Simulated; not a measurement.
# SiC (F-43m): the host for defect calculations

Before any defect goes in: SiC (F-43m) at rest, and how it screens a charge.

Program: an electronic-structure code. Level of theory: plane-wave PAW DFT, r2SCAN; relaxation of the host's cell and atoms, in the first sound run; inputs show where later runs differ. Results are calculated unless marked as measured.

Experimental background.

For SiC, 3C polytype (zincblende) (single crystals from silicon oxide and carbon black reaction at 2800 K, annealed in air), “On melting of silicon carbide under pressure” (2012, arxiv:1210.3244) quotes earlier work: lattice constant a (a of cubic 3C-SiC starting crystals) 4.357 Å [Starting-material characterisation; no method, uncertainty or temperature given].

“Insight into the structural, elastic and electronic properties of a new orthorhombic 6O-SiC polytype” (2020, pmc:7200658) quotes from earlier work for SiC, cubic 3C zincblende (literature value): band gap (indirect gap) 2.4 eV [literature value; measurement temperature and method not stated].

This is a report of a sequence of runs, with most program output left out.

## Step 1: Starting point

It takes space group F-43m (No. 216, cubic). Conventional cell: a = 4.357 Å, b = 4.357 Å, c = 4.357 Å, α = 90.00°, β = 90.00°, γ = 90.00°. Nearest to Si lie 4 C at 1.89 Å. C has 4 Si at 1.89 Å nearest. Farther neighbours are not listed.

## Step 2: Host cell relaxation

Cell and atoms are relaxed together, until forces and stress fall under their thresholds.

cell/input.yaml

```yaml
crystal:
  lattice:
    - [0.0, 2.1784266, 2.1784266]
    - [2.1784266, 0.0, 2.1784266]
    - [2.1784266, 2.1784266, 0.0]
  atoms:
    - { symbol: Si, position: [0.0, 0.0, 0.0] }
    - { symbol: C, position: [0.25, 0.25, 0.25] }
basis:
  ecutwfc: 500
  xc_grid: 2
hamiltonian:
  xc: r2scan
kpoints:
  mp_grid: { grid: [11, 11, 11] }
scf:
  occupations: { method: fixed }
  max_iter: 100
relax:
  f_tol: 0.005
  max_steps: 60
  cell: {}
output:
  forces: true
  stress: true
checkpoint:
  write: "../cell.run"
  compress: false
  write_wavefunctions: false
  write_every: 100000
```

Command:

```bash
> dft run input.yaml --threads 12 --pin off --max-ram 56524MiB --backend cuda --events-out ev --progress --plain --runs-dir out --max-vram 78GiB
```

It took 1.4 s on 1 × NVIDIA GB200 with 12 threads of Arm Neoverse V2, shared host; peak memory 1.1 GiB; 3 s of CPU time.

Little changed from the start: no atom moved by 0.005 Å and no cell edge by 0.1 %.

Numbers from this step:

| Item | Value |
| --- | --- |
| pressure | -0.03868 GPa |

## Step 3: Dielectric tensors of the host

The response to a uniform electric field gives the electronic dielectric tensor.

This step: plane-wave PAW DFPT, PBEsol; dielectric tensors, Born charges and zone-centre modes of the host.

eps/input.yaml

```yaml
crystal:
  lattice:
    - [0.0, 2.1782807474, 2.1782807474]
    - [2.1782807474, 0.0, 2.1782807474]
    - [2.1782807474, 2.1782807474, 0.0]
  atoms:
    - { symbol: Si, position: [0.0, 0.0, 0.0] }
    - { symbol: C, position: [0.25, 0.25, 0.25] }
basis:
  ecutwfc: 420
hamiltonian:
  xc: pbesol
kpoints:
  mp_grid: { grid: [9, 9, 9] }
scf:
  occupations: { method: fixed }
  max_iter: 100
phonons:
  method: dfpt
  dielectric: true
  rigid_motions: translations
```

It took 5.3 s on 1 × NVIDIA GB200 with 12 threads; peak memory 1.4 GiB; 22 s of CPU time.

Electronic dielectric tensor:

```
7.06 0.00 0.00
0.00 7.06 0.00
0.00 0.00 7.06
```

Static dielectric tensor:

```
10.44  0.00  0.00
 0.00 10.44  0.00
 0.00  0.00 10.44
```

The electronic dielectric tensor is isotropic, 7.06. The static dielectric tensor is isotropic, 10.44.

## Step 4: Primitive cell on a dense mesh

A dense mesh gives the host's converged energy, against which the supercell's sampling is tested.

This step: plane-wave PAW DFT, r2SCAN; single point of the host's primitive cell on a dense mesh.

dense/input.yaml

```yaml
crystal:
  lattice:
    - [0.0, 2.1782807474, 2.1782807474]
    - [2.1782807474, 0.0, 2.1782807474]
    - [2.1782807474, 2.1782807474, 0.0]
  atoms:
    - { symbol: Si, position: [0.0, 0.0, 0.0] }
    - { symbol: C, position: [0.25, 0.25, 0.25] }
basis:
  ecutwfc: 500
  xc_grid: 2
hamiltonian:
  xc: r2scan
kpoints:
  mp_grid: { grid: [11, 11, 11] }
scf:
  occupations: { method: fermi_dirac, width: 0.01 }
  max_iter: 80
```

Elapsed: 1.1 s, on 1 × NVIDIA GB200 with 12 threads; peak memory 0.98 GiB; 1.6 s of CPU time.

## Step 5: Self-consistent run

This step: plane-wave PAW DFT, r2SCAN; single point of the defect-free supercell, a test of its k-points.

System of this step: SiC (F-43m). The cell holds 216 atoms: 108 Si and 108 C. Cell: a = 13.070 Å, b = 13.070 Å, c = 13.070 Å, α = 90.0°, β = 90.0°, γ = 90.0°.

pristine.sampling/input.yaml

```yaml
crystal:
  lattice:
    - [13.0696844844, 0.0, 0.0]
    - [0.0, 0.0, -13.0696844844]
    - [0.0, 13.0696844844, 0.0]
  atoms:
    - { symbol: Si, position: [0.0, 0.0, 0.0] }
    - { symbol: Si, position: [0.0, 0.1666666667, 0.1666666667] }
    - { symbol: Si, position: [0.1666666667, 0.0, 0.1666666667] }
    - { symbol: Si, position: [0.1666666667, 0.1666666667, 0.0] }
    - { symbol: C, position: [0.0833333333, 0.0833333333, 0.25] }
    - { symbol: C, position: [0.0833333333, 0.25, 0.0833333333] }
    - { symbol: C, position: [0.25, 0.0833333333, 0.0833333333] }
    - { symbol: C, position: [0.25, 0.25, 0.25] }
    - { symbol: Si, position: [0.0, 0.0, 0.3333333333] }
    - { symbol: Si, position: [0.0, 0.1666666667, 0.5] }
    - { symbol: Si, position: [0.1666666667, 0.0, 0.5] }
    - { symbol: Si, position: [0.1666666667, 0.1666666667, 0.3333333333] }
    - { symbol: C, position: [0.0833333333, 0.0833333333, 0.5833333333] }
    - { symbol: C, position: [0.0833333333, 0.25, 0.4166666667] }
    - { symbol: C, position: [0.25, 0.0833333333, 0.4166666667] }
    - { symbol: C, position: [0.25, 0.25, 0.5833333333] }
    - { symbol: Si, position: [0.0, 0.0, 0.6666666667] }
    - { symbol: Si, position: [0.0, 0.1666666667, 0.8333333333] }
    - { symbol: Si, position: [0.1666666667, 0.0, 0.8333333333] }
    - { symbol: Si, position: [0.1666666667, 0.1666666667, 0.6666666667] }
    - { symbol: C, position: [0.0833333333, 0.0833333333, 0.9166666667] }
    - { symbol: C, position: [0.0833333333, 0.25, 0.75] }
    - { symbol: C, position: [0.25, 0.0833333333, 0.75] }
    - { symbol: C, position: [0.25, 0.25, 0.9166666667] }
    - { symbol: Si, position: [0.0, 0.3333333333, 0.0] }
    - { symbol: Si, position: [0.0, 0.5, 0.1666666667] }
    - { symbol: Si, position: [0.1666666667, 0.3333333333, 0.1666666667] }
    - { symbol: Si, position: [0.1666666667, 0.5, 0.0] }
    - { symbol: C, position: [0.0833333333, 0.4166666667, 0.25] }
    - { symbol: C, position: [0.0833333333, 0.5833333333, 0.0833333333] }
[... 180 atom lines left out ...]
    - { symbol: Si, position: [0.8333333333, 0.6666666667, 0.8333333333] }
    - { symbol: Si, position: [0.8333333333, 0.8333333333, 0.6666666667] }
    - { symbol: C, position: [0.75, 0.75, 0.9166666667] }
    - { symbol: C, position: [0.75, 0.9166666667, 0.75] }
    - { symbol: C, position: [0.9166666667, 0.75, 0.75] }
    - { symbol: C, position: [0.9166666667, 0.9166666667, 0.9166666667] }
basis:
  ecutwfc: 500
  xc_grid: 2
hamiltonian:
  xc: r2scan
kpoints:
  mp_grid: { grid: [1, 1, 1] }
scf:
  occupations: { method: fermi_dirac, width: 0.01 }
  max_iter: 80
```

Run time: 2 s. Hardware: 1 × NVIDIA GB200 with 12 threads; peak memory 1.4 GiB; 3.7 s of CPU time.

Numbers from this step:

```yaml
energy_over_dense_mesh: 0.005323 eV/atom
```

## Step 6: Outcome

- primitive cell vectors, lengths: 3.081, 3.081, 3.081 Å
- electronic dielectric constant: 7.06
- static dielectric constant: 10.44
- gap on the k-mesh of the response run (PBEsol): 1.39 eV
- energy an atom at the zone centre alone less that on the dense mesh: 0.005 eV

In words: The k-mesh can miss the band edges, so this gap is an upper bound at this level. All at zero temperature.

Computed beside measured:

| quantity | measured | r2SCAN |
| --- | --- | --- |
| lattice constant a (Å) | 4.357 | 4.357 (-0.0 %) |
| band gap (gap on the k-mesh) (eV) | 2.4 | 1.82 (-0.58 eV) |

Measured values from arxiv:1210.3244 (2012) and pmc:7200658 (2020).

How well it matches: The lattice constant a matches within 0.05 %: good agreement. The band gap is off by -0.58 eV. Local and semilocal functionals usually give gaps below the measured ones. The computed gap is read on a k-mesh, which can miss the band edges. Zero-point and thermal motion shift the measured gap. The grades are ours: good and fair within 0.7 and 1.5 % for the lattice constant a. For lattice constants the calculation has a static lattice, without zero-point motion or thermal expansion.

[Logs are printed without paths, hosts, clocks, repeated set-up lines and the standing remarks that a program may print on its own settings, such as how far it seeks lower states.]

[Hosts, paths, dates, database ids (printed as entryN), source tags and the programs' standing remarks are cut or masked in the printed files.]

[Runs of the host that timed out are not shown.]

[For some hosts the program warned that the k-mesh of the response run may be too coarse for force constants and the static dielectric constant; such warnings are not always shown.]

[The program warned that the k-mesh of a response run behind this text may be too coarse: force constants, and the static dielectric constant and all else formed from them, are not shown converged.]
